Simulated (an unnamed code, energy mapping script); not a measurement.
# EuO in the rock-salt structure: J from the energies of magnetic orders

How strongly do the moments of EuO in the rock-salt structure couple under PBEsol+U (7.8 eV)? The plan is to run several orders and fit a Heisenberg model.

Main program and level: unnamed code; PBEsol with U = 7.8 eV on Eu f; plane waves, collinear spin, no spin–orbit coupling.

**Measured values to reproduce.**

For EuO, rock salt (literature value, 300 K), “Epitaxy, stoichiometry, and magnetic properties of Gd-doped EuO films on YSZ (001)” (2009, arxiv:0903.1632) quotes earlier work: lattice constant a (cubic lattice constant) 5.144 Å [Literature value at room temperature, quoted for substrate matching].

“Growth of EuO single crystals at reduced temperatures” (2016, arxiv:1611.07465) quotes from earlier work for EuO, rock salt (undoped EuO, earlier literature): ordering temperature (Curie temperature of pristine EuO) 69 K [literature value quoted for comparison].

### Step 1. The structure

It takes space group Fm-3m (No. 225, cubic). Conventional cell: a = 5.185 Å, b = 5.185 Å, c = 5.185 Å, α = 90.00°, β = 90.00°, γ = 90.00°. Eu has 6 O at 2.59 Å nearest. O has 6 Eu at 2.59 Å nearest. rocksalt prototype, lattice guessed from radii. Farther neighbours and most contacts between anions are not listed.

This cell was built for the study (rocksalt prototype, lattice guessed from radii), not taken from an experiment; the compound need not form in this structure.

The cell was relaxed beforehand in the unnamed code under PBE with U = 6.9 eV on Eu f, from parallel moments.

The U corrects the self-interaction that lets semilocal functionals spread d and f electrons too far. Its value here is typed, not computed.

### Step 2. Which atoms carry moments

One run in the crystal's own cell, under PBEsol with U = 6.6 eV on Eu f, shows which elements keep a moment. Transition or f elements with 0.3 μB or more enter the spin model; moments induced on other atoms do not.

Contents of input.yaml:

```yaml
crystal:
  lattice:
    - [0.0, 2.592559997, 2.592559997]
    - [2.592559997, 0.0, 2.592559997]
    - [2.592559997, 2.592559997, 0.0]
  atoms:
    - { symbol: Eu, position: [0.0, 0.0, 0.0], spin: 7.0 }
    - { symbol: O, position: [0.5, 0.5, 0.5] }
magnetization:
  spin_polarized: true
kpoints:
  mp_grid: { grid: [9, 9, 9] }
hamiltonian:
  xc: pbesol
  hubbard: { sites: [{ species: Eu, l: f, u_eff: 6.6 }] }
scf:
  occupations: { method: fermi_dirac, width: 0.05 }
output:
  eigenvalues: true
```

Launch:

```sh
$ dft run input.yaml --threads 1 --pin off --max-ram 3072MiB --backend cpu --events-out ev --progress --plain --runs-dir out
```

Numbers of over 12 decimals in the logs are rounded to 6 here.

Output:

```text
Eu: projections on atomic orbitals take those of the free atom [Kr 4d10] 4f7 5s2 5p6 5d0 6s2, of charge +0.00 (hamiltonian.pseudopotentials.projection_atoms); the dataset's partial waves leave at most 1.0e-3 of an orbital's norm unspanned inside its sphere
O: projections on atomic orbitals take those of the free atom [He] 2s2 2p4, of charge +0.00 (hamiltonian.pseudopotentials.projection_atoms); the dataset's partial waves leave at most 1.9e-8 of an orbital's norm unspanned inside its sphere
Engine: dft, aarch64-unknown-linux-gnu
Pseudopotentials: kind: paw
Pseudopotential: Eu, paw, valence charge 17, recommended cutoff 420 eV (normal), Eu.paw
Pseudopotential: O, paw, valence charge 6, recommended cutoff 420 eV (normal), O.paw
Functional definition: PBEsol
  exchange = pbesol_x
  correlation = pbesol_c
Crystal: 2 atoms, lattice volume = 34.851 Å³
Basis set: ecut = 420 eV, 701 PW (Γ)
Bands: 22, of which v1, the nominal top of the filled ones, is band 12 counted from 1 (11 counted from 0)
Symmetry: 48 space group operations
Space group: Fm-3m (ITA 225), of the structure as read, at distance tolerance 3.3e-5 Å
Magnetic group: BNS 225.116 (UNI 1618), of the structure as read, at distance tolerance 3.3e-5 Å
k-points: 35 of 729
Non-local potential: Eu, projectors of the file, l = 0: 3, l = 1: 2, l = 2: 2, l = 3: 3
Non-local potential: O, projectors of the file, l = 0: 2, l = 1: 2, l = 2: 1
PAW form: soft (Blöchl's): semilocal exchange-correlation on the pseudo side does not see the compensation charge
PAW frozen core: Eu, regenerated for the run's functional, and the local potential with it (the file was generated under x = pbe(κ = 0.804, μ = 0.219515), c = pbe(β = 0.066725))
PAW frozen core: O, regenerated for the run's functional, and the local potential with it (the file was generated under x = pbe(κ = 0.804, μ = 0.219515), c = pbe(β = 0.066725))
PAW one-centre angular grid: Eu, 590 points (default); XC on 64 Gauss nodes
PAW one-centre angular grid: O, 110 points (default); XC on 64 Gauss nodes
Initial density: superposition of atomic densities (chi_scale 0.1, normalization cell)
Initial wavefunctions: pseudopotential atomic-orbital guess
Functional: x = pbesol(κ = 0.804, μ = 0.123457), c = pbesol(β = 0.046)
SCF iter   1: F=—  HF=-9227.480634 eV  |F-HF|=—  |Δ(HF+E_count)|=         —  Δρ=7.64e-2 (↑7.64e-2 ↓6.62e-2)  dr2=5.64e0  dr2_m=4.57e-1  M=6.995 μB ∫|m|=7.058 μB  β_m=0.30  ethr=3.10e-3  ⟨swp⟩=5.6  Hψ=6633  notcnv=0  defer=11
preconditioner: auto → Kerker (q_TF=auto, 2.546 Å⁻¹)  [metal: Δε(μ)=0.067 eV  Ē_g=16.777 eV  σ=0.050 eV  W_gap=0.30  n_scr=14 (ndim 8)  ℏωp=28.8 eV  f_vac=0.000  D(μ)=0.31/eV (n_scr^D=0)]
[...]
SCF iter   2: F=—  HF=-9227.946007 eV  |F-HF|=—  |Δ(HF+E_count)|=   5.93e-4  Δρ=1.88e-3 (↑1.88e-3 ↓6.11e-4)  dr2=1.89e-3  dr2_m=1.76e-4  M=7.000 μB ∫|m|=7.204 μB  β_m=0.30  ethr=1.60e-6  ⟨swp⟩=2.0  Hψ=3036  notcnv=0
SCF iter   3: F=—  HF=-9227.945370 eV  |F-HF|=—  |Δ(HF+E_count)|=   6.36e-4  Δρ=3.48e-4 (↑2.74e-4 ↓3.48e-4)  dr2=1.21e-4  dr2_m=1.16e-6  M=7.000 μB ∫|m|=7.202 μB  β_m=0.29  ethr=1.60e-6  ⟨swp⟩=2.0  Hψ=2924  notcnv=0
SCF iter   4: F=—  HF=-9227.945345 eV  |F-HF|=—  |Δ(HF+E_count)|=   2.54e-5  Δρ=7.60e-5 (↑7.60e-5 ↓4.03e-5)  dr2=1.49e-6  dr2_m=8.13e-7  M=7.000 μB ∫|m|=7.203 μB  β_m=0.28  ethr=5.27e-7  ⟨swp⟩=2.1  Hψ=1801  notcnv=0
SCF iter   5: F=—  HF=-9227.945345 eV  |F-HF|=—  |Δ(HF+E_count)|=   2.69e-8  Δρ=5.04e-5 (↑5.04e-5 ↓4.29e-5)  dr2=7.43e-8  dr2_m=6.32e-7  M=7.000 μB ∫|m|=7.203 μB  β_m=0.64  ethr=4.35e-10  ⟨swp⟩=3.3  Hψ=5554  notcnv=0
SCF iter   6: F=-9227.945346 eV  HF=-9227.945346 eV  |F-HF|=1.62e-8  |Δ(HF+E_count)|=   7.48e-7  Δρ=1.06e-5 (↑7.92e-6 ↓1.06e-5)  dr2=2.15e-8  dr2_m=2.12e-8  M=7.000 μB ∫|m|=7.203 μB  ethr=3.23e-10  ⟨swp⟩=4.4  Hψ=5359  notcnv=0
SCF 1 converged in 6 iterations: F = -9227.945346 eV  dr2 = 2.15e-8
[...]
SCF converged after 13 iterations (7 of them in the search for the orbital order of the open f shells)
Magnetization: 7.0000 μB (15.0000 up, 8.0000 down)
Absolute magnetization: 7.2034 μB (∫|ρ↑−ρ↓|, with the PAW one-centre terms)
Spin contamination: 0.0134 ħ² per cell (⟨S²⟩ above its minimum at these occupations)
Per-site moments (μB) at R_I (Å): [(6.764755, 1.069431), (-0.088109, 1.069431)]
Free energy (F): -9227.945346 eV
Harris-Foulkes:  -9227.945346 eV  (|F-HF|=1.62e-8)
Internal energy: -9227.945322 eV  (E = F + TS)
E sigma→0 (E₀):  -9227.945334 eV
Entropy (-TS):   -0.000024 eV (-0.012 meV/atom)
Fermi energy:    12.211723 eV
--- Per-component energies (eV) ---
  E_band       = 40.286093
  E_kinetic    = 525.668172
  E_local      = -1997.720385  (includes V_loc(G=0)·N_el)
  E_nonlocal   = 530.510384
  E_hartree    = 782.499396
  E_xc         = -249.143073
  E_vxc        = -296.382313  (∫ρ·V_xc dr)
  E_hubbard    = 0.212174  (on-site DFT+U / exact-exchange correction)
  E_vhub       = -22.584488  (the Hubbard potential's part of the band-sum identity)
  E_paw        = -6442.855252  (= ΣΔE_a)
  E_vpaw       = -264.198691  (= ΣTr[D̂ρ^β])
  E_aug_tail   = 0.002334  (compensation charges beyond the density's cutoff)
  E_ewald      = -2377.741188
  E_core_change = 0.622119  (= ΣΔE_core)
  E_smearing   = -0.000024  (= −TS)
  E_closure    = 0.000000  (closes the sum)
  Σ components = -9227.945346   (vs F -9227.945346, Δ=0.00e0)
--- Band table (eV; the first three rows and the last of 70) ---
  k-point 0 ↑: bands = [... 8 lower, 10.6261, 11.0898, 11.0898, 11.0898, 11.9375, 11.9375, 11.9375, 13.1209, ... 6 higher]
  k-point 1 ↑: bands = [... 8 lower, 10.6462, 11.0508, 11.0508, 11.0910, 11.6909, 11.7786, 11.7786, 13.7763, ... 6 higher]
  k-point 2 ↑: bands = [... 8 lower, 10.6983, 10.9640, 10.9640, 11.0938, 11.3688, 11.4592, 11.4592, 15.1314, ... 6 higher]
  k-point 34 ↓: bands = [... 8 lower, 15.5837, 16.6309, 18.8637, 21.2607, 21.5347, 21.7082, 22.1671, 22.1730, ... 6 higher]
Occupation matrices written to <dir>
```

Wall time 11 s (1 thread of Arm Neoverse V2, shared host); peak memory 0.37 GiB.

Reading the cycles: dr2 is the Hartree energy of the density residual (eV), the measure of convergence; HF is the Harris–Foulkes estimate of the energy, which meets the free energy F at convergence.

Spin moment in the sphere by atom:

```csv
atom,spin moment in the sphere (μB)
Eu1,6.76
O2,-0.09
```

The run ends ferromagnetic; Eu carries the moments.

### Step 3. Run 1 (parallel; cell A, 4 atoms)

The parallel order is the zero of energy for this cell and mesh.

Contents of input.yaml:

```yaml
crystal:
  lattice:
    - [0.0, -2.592559997, -2.592559997]
    - [0.0, 2.592559997, -2.592559997]
    - [5.1851199941, 0.0, 0.0]
  atoms:
    - { symbol: Eu, position: [0.5, 0.5, 0.5], spin: 7.0 }
    - { symbol: Eu, position: [0.0, 0.0, 0.0], spin: 7.0 }
    - { symbol: O, position: [0.5, 0.5, 0.0] }
    - { symbol: O, position: [0.0, 0.0, 0.5] }
magnetization:
  spin_polarized: true
kpoints:
  mp_grid: { grid: [7, 7, 5] }
hamiltonian:
  xc: pbesol
  hubbard: { sites: [{ species: Eu, l: f, u_eff: 7.8 }] }
scf:
  occupations: { method: fermi_dirac, width: 0.04 }
output:
  eigenvalues: true
  write_density: true
  write_potential: true
  elf: true
  volumetric_format: npy
```

Output:

```text
[...]
Crystal: 4 atoms, lattice volume = 69.702 Å³
Basis set: ecut = 420 eV, 1393 PW (Γ)
Bands: 39, of which v1, the nominal top of the filled ones, is band 23 counted from 1 (22 counted from 0)
Symmetry: 32 space group operations
[...]
k-points: 30 of 245
[...]
SCF iter   1: F=—  HF=-18453.852171 eV  |F-HF|=—  |Δ(HF+E_count)|=         —  Δρ=8.17e-2 (↑8.17e-2 ↓6.66e-2)  dr2=1.18e1  dr2_m=1.03e0  M=14.000 μB ∫|m|=14.139 μB  β_m=0.30  ethr=3.10e-3  ⟨swp⟩=5.5  Hψ=8771  notcnv=0  defer=12
[...]
spin=Collinear: Resta preconditioning applied to the charge; magnetization (m = ρ↑ − ρ↓) channel mixes plain (no charge-response kernel on spin).
SCF iter   2: F=—  HF=-18453.370188 eV  |F-HF|=—  |Δ(HF+E_count)|=   4.82e-1  Δρ=4.47e-2 (↑4.47e-2 ↓3.25e-2)  dr2=2.28e0  dr2_m=4.68e-1  M=14.000 μB ∫|m|=14.236 μB  β_m=0.41  ethr=3.10e-3  ⟨swp⟩=3.1  Hψ=5398  notcnv=0
[...]
SCF iter   6: F=-18455.820115 eV  HF=-18455.820115 eV  |F-HF|=6.60e-9  |Δ(HF+E_count)|=   4.58e-8  Δρ=8.48e-6 (↑8.48e-6 ↓2.35e-6)  dr2=2.64e-8  dr2_m=1.58e-8  M=14.000 μB ∫|m|=14.403 μB  ethr=2.17e-10  ⟨swp⟩=5.5  Hψ=7248  notcnv=0
SCF 1 converged in 6 iterations: F = -18455.820115 eV  dr2 = 2.64e-8
[...]
SCF converged after 25 iterations (19 of them in the search for the orbital order of the open f shells)
Magnetization: 14.0000 μB (30.0000 up, 16.0000 down)
Absolute magnetization: 14.4030 μB (∫|ρ↑−ρ↓|, with the PAW one-centre terms)
[...]
Per-site moments (μB) at R_I (Å): [(6.773185, 1.069431), (6.773185, 1.069431), (-0.087446, 1.069431), (-0.087446, 1.069431)]
Free energy (F): -18455.820115 eV
[...]
Internal energy: -18455.820114 eV  (E = F + TS)
E sigma→0 (E₀):  -18455.820115 eV
Entropy (-TS):   -0.000000 eV (-0.000 meV/atom)
Fermi energy:    12.051106 eV
[...]
--- Band table (eV; the first three rows and the last of 60) ---
  k-point 0 ↑: bands = [... 19 lower, 10.4350, 10.4350, 10.5012, 10.5587, 10.5587, 10.5589, 11.3523, 11.3523, ... 12 higher]
  k-point 1 ↑: bands = [... 19 lower, 10.4255, 10.4275, 10.4352, 10.5300, 10.5300, 10.5337, 11.2351, 11.3372, ... 12 higher]
  k-point 2 ↑: bands = [... 19 lower, 10.4231, 10.4231, 10.4656, 10.4656, 10.4700, 10.5585, 10.8113, 11.3294, ... 12 higher]
  k-point 29 ↓: bands = [... 19 lower, 17.0747, 18.8513, 18.9372, 21.0419, 21.1701, 21.5362, 21.6109, 22.0818, ... 12 higher]
Occupation matrices written to <dir>
```

Run time: 3.3 min. Hardware: 1 thread; peak memory 0.46 GiB.

Spin moment in the sphere by atom:

| atom | spin moment in the sphere (μB) |
| --- | --- |
| Eu1 | 6.77 |
| Eu2 | 6.77 |
| O3 | -0.09 |
| O4 | -0.09 |

The run ends ferromagnetic.

Spin density in the ac plane of the conventional cell at fractional y = 0.000, with atoms of Eu and O within 0.2 Å of it.

Ten even steps from '0' (0 e/Å³) to '9' (14 e/Å³), each cell a mean:
```
62000000000004
10000000000000
00000000000000
00000000000000
00000000000000
00000046200000
00000179300000
00000023100000
00000000000000
00000000000000
00000000000000
20000000000002
93000000000016
```
Columns run along a (5.2 Å), rows up along c (5.2 Å), edges of the conventional cell, whose origin can differ from the input's. Atoms in or near the plane, at fractional coordinates: Eu at (0.50, 0.50), Eu at (0.00, 0.00), O at (0.00, 0.50), O at (0.50, 0.00).

ELF in the ac plane of the conventional cell at fractional y = 0.000, with atoms of Eu and O within 0.2 Å of it. It is the smooth field of the valence electrons, not physical close to the nuclei.

Ten even steps from '0' (0.05) to '9' (0.79), each cell a mean:
```
48824998971596
98513899951279
43100233210024
22100133200012
98502799840279
89715965872499
59715941882497
99614988971399
76301578620156
11000011100001
75201466530146
89613999961489
18824975971594
```
Columns run along a (5.2 Å), rows up along c (5.2 Å), edges of the conventional cell, whose origin can differ from the input's. Atoms in or near the plane, at fractional coordinates: Eu at (0.50, 0.50), Eu at (0.00, 0.00), O at (0.00, 0.50), O at (0.50, 0.00).

### Step 4. Compensated +− start in cell A (4 atoms)

This order reverses 8 of the 12 neighbours at 3.67 Å and 0 of the 6 neighbours at 5.18 Å, counted for an average magnetic atom.

input.yaml: that of step 3 with these lines changed.

```diff
@@ -7,3 +7,3 @@
     - { symbol: Eu, position: [0.5, 0.5, 0.5], spin: 7.0 }
-    - { symbol: Eu, position: [0.0, 0.0, 0.0], spin: 7.0 }
+    - { symbol: Eu, position: [0.0, 0.0, 0.0], spin: -7.0 }
     - { symbol: O, position: [0.5, 0.5, 0.0] }
```

Output:

```text
[...]
Crystal: 4 atoms, lattice volume = 69.702 Å³
Basis set: ecut = 420 eV, 1393 PW (Γ)
Bands: 39, of which v1, the nominal top of the filled ones, is band 23 counted from 1 (22 counted from 0)
Symmetry: 16 space group operations
[...]
k-points: 30 of 245
[...]
Starting magnetic order: antiferromagnet; a translation exchanges its spin sublattices: spin-degenerate at every k-point
[...]
SCF iter   1: F=—  HF=-18453.800298 eV  |F-HF|=—  |Δ(HF+E_count)|=         —  Δρ=7.48e-2 (↑7.44e-2 ↓7.48e-2)  dr2=1.17e1  dr2_m=1.03e0  M=0.000 μB ∫|m|=13.763 μB  β_m=0.30  ethr=3.10e-3  ⟨swp⟩=5.5  Hψ=8575  notcnv=0  defer=26
[...]
SCF iter   6: F=-18455.784912 eV  HF=-18455.784912 eV  |F-HF|=2.37e-8  |Δ(HF+E_count)|=   9.50e-9  Δρ=5.99e-6 (↑5.99e-6 ↓3.12e-6)  dr2=2.67e-8  dr2_m=5.40e-9  M=-0.000 μB ∫|m|=14.069 μB  ethr=2.10e-10  ⟨swp⟩=4.0  Hψ=6526  notcnv=0
SCF 1 converged in 6 iterations: F = -18455.784912 eV  dr2 = 2.67e-8
[...]
SCF converged after 14 iterations (8 of them in the search for the orbital order of the open f shells)
Magnetization: -0.0000 μB (23.0000 up, 23.0000 down)
Absolute magnetization: 14.0707 μB (∫|ρ↑−ρ↓|, with the PAW one-centre terms)
[...]
Per-site moments (μB) at R_I (Å): [(6.761723, 1.069431), (-6.761738, 1.069431), (0.029360, 1.069431), (-0.029355, 1.069431)]
Free energy (F): -18455.784912 eV
[...]
Internal energy: -18455.784912 eV  (E = F + TS)
E sigma→0 (E₀):  -18455.784912 eV
Fermi energy:    12.140513 eV
[...]
--- Band table (eV; the first three rows and the last of 60) ---
  k-point 0 ↑: bands = [... 19 lower, 10.7462, 11.1912, 11.4350, 11.4350, 12.7874, 13.4980, 15.7700, 15.7700, ... 12 higher]
  k-point 1 ↑: bands = [... 19 lower, 10.6582, 10.9236, 11.4085, 11.4085, 12.9760, 14.0701, 15.4541, 16.2145, ... 12 higher]
  k-point 2 ↑: bands = [... 19 lower, 10.5034, 10.7211, 11.3740, 11.3740, 13.4455, 14.6708, 15.0116, 16.1658, ... 12 higher]
  k-point 29 ↓: bands = [... 19 lower, 10.5525, 10.5993, 10.6178, 10.7534, 14.8629, 14.9818, 16.7745, 16.8002, ... 12 higher]
Occupation matrices written to <dir>
```

It took 36 s on 1 thread; peak memory 0.45 GiB.

Spin moment in the sphere by atom:

```
atom  spin moment in the sphere (μB)
 Eu1                            6.76
 Eu2                           -6.76
  O3                            0.03
  O4                           -0.03
```

The run ends antiferromagnetic, 17.60 meV a magnetic atom above the parallel order of its cell.

Spin density in the ac plane of the conventional cell at fractional y = 0.000, with atoms of Eu and O within 0.2 Å of it.

Values in e/Å³, 13 rows by 14 columns, each cell a mean:
```
 -9  -3   0   0   0   0   0   0   0   0   0   0  -1  -7
 -1  -1   0   0   0   0   0   0   0   0   0   0   0  -1
  0   0   0   0   0   0   0   0   0   0   0   0   0   0
  0   0   0   0   0   0   0   0   0   0   0   0   0   0
  0   0   0   0   0   0   1   1   0   0   0   0   0   0
  0   0   0   0   0   1   6   8   3   0   0   0   0   0
  0   0   0   0   0   2  10  14   4   0   0   0   0   0
  0   0   0   0   0   1   3   4   1   0   0   0   0   0
  0   0   0   0   0   0   0   0   0   0   0   0   0   0
  0   0   0   0   0   0   0   0   0   0   0   0   0   0
  0   0   0   0   0   0   0   0   0   0   0   0   0   0
 -4  -1   0   0   0   0   0   0   0   0   0   0  -1  -3
-13  -4   0   0   0   0   0   0   0   0   0   0  -2  -9
```
Columns run along a (5.2 Å), rows up along c (5.2 Å), edges of the conventional cell, whose origin can differ from the input's. Atoms in or near the plane, at fractional coordinates: Eu at (0.50, 0.50), Eu at (0.00, 0.00), O at (0.00, 0.50), O at (0.50, 0.00).

ELF in the ac plane of the conventional cell at fractional y = 0.000, with atoms of Eu and O within 0.2 Å of it. It is the smooth field of the valence electrons, not physical close to the nuclei.

Ten even steps from '0' (0.04) to '9' (0.79), each cell a mean:
```
48824998971596
98513899951279
43100233210024
22100133200012
98502799840279
89715965872499
59715941882497
99614988971499
76301578620156
11000011100001
75201466530146
89613999961489
18824975971594
```
Columns run along a (5.2 Å), rows up along c (5.2 Å), edges of the conventional cell, whose origin can differ from the input's. Atoms in or near the plane, at fractional coordinates: Eu at (0.50, 0.50), Eu at (0.00, 0.00), O at (0.00, 0.50), O at (0.50, 0.00).

### Step 5. Order 3: parallel, cell B of 4 atoms

A new cell needs its own zero of energy.

This run holds the same structure in another cell (c 5.185 → 6.350 Å, α 90.0 → 73.2°, β 90.0 → 73.2°, γ 90.0 → 60.0°).

input.yaml, the sections that differ from step 4:

```yaml
crystal:
  lattice:
    - [0.0, -2.592559997, -2.592559997]
    - [-2.592559997, 0.0, -2.592559997]
    - [2.592559997, 2.592559997, -5.1851199941]
  atoms:
    - { symbol: Eu, position: [0.5, 0.5, 0.5], spin: 7.0 }
    - { symbol: Eu, position: [0.0, 0.0, 0.0], spin: 7.0 }
    - { symbol: O, position: [0.75, 0.75, 0.75] }
    - { symbol: O, position: [0.25, 0.25, 0.25] }
kpoints:
  mp_grid: { grid: [8, 8, 8] }
output:
  eigenvalues: true
# magnetization, hamiltonian, scf: as in step 4
```

Output:

```text
[...]
Crystal: 4 atoms, lattice volume = 69.702 Å³
Basis set: ecut = 420 eV, 1401 PW (Γ)
Bands: 39, of which v1, the nominal top of the filled ones, is band 23 counted from 1 (22 counted from 0)
Symmetry: 24 space group operations
[...]
k-points: 65 of 512
[...]
k-point 1 ↑: bands = [... 19 lower, 10.2910, 10.5460, 10.5460, 10.5505, 10.5505, 10.5589, 10.5677, 10.5779, ... 12 higher]
  k-point 2 ↑: bands = [... 19 lower, 10.3209, 10.5116, 10.5116, 10.5599, 10.5666, 10.6182, 10.6319, 10.6319, ... 12 higher]
  k-point 64 ↓: bands = [... 19 lower, 18.0286, 18.9306, 19.5913, 19.7432, 20.4870, 21.3767, 21.9247, 22.0721, ... 12 higher]
Occupation matrices written to <dir>
[key lines of the parts left out:]
SCF converged after 25 iterations (19 of them in the search for the orbital order of the open f shells)
Magnetization: 14.0000 μB (30.0000 up, 16.0000 down)
Free energy (F): -18455.820542 eV
Fermi energy:    12.037046 eV
```

Wall time 7.2 min (1 thread); peak memory 0.61 GiB.

The run ends ferromagnetic. For each magnetic atom its energy differs from the parallel run of the first cell by -0.21 meV, an error that one common reference would have brought in.

(Continued in part 2 of 2.)

[Logs and program files are shortened in this print: banners, set-up blocks, solver, clock and traceback lines can be left out without a mark of their own.]

[Logs are printed without paths, hosts, clocks, repeated set-up lines and the standing remarks that a program may print on its own settings, such as how far it seeks lower states.]

[Hosts, paths, dates, database ids (printed as entryN), source tags and the programs' standing remarks are cut or masked in the printed files.]

[Where a cell is said to come from a database of computed structures, the database is the Materials Project.]
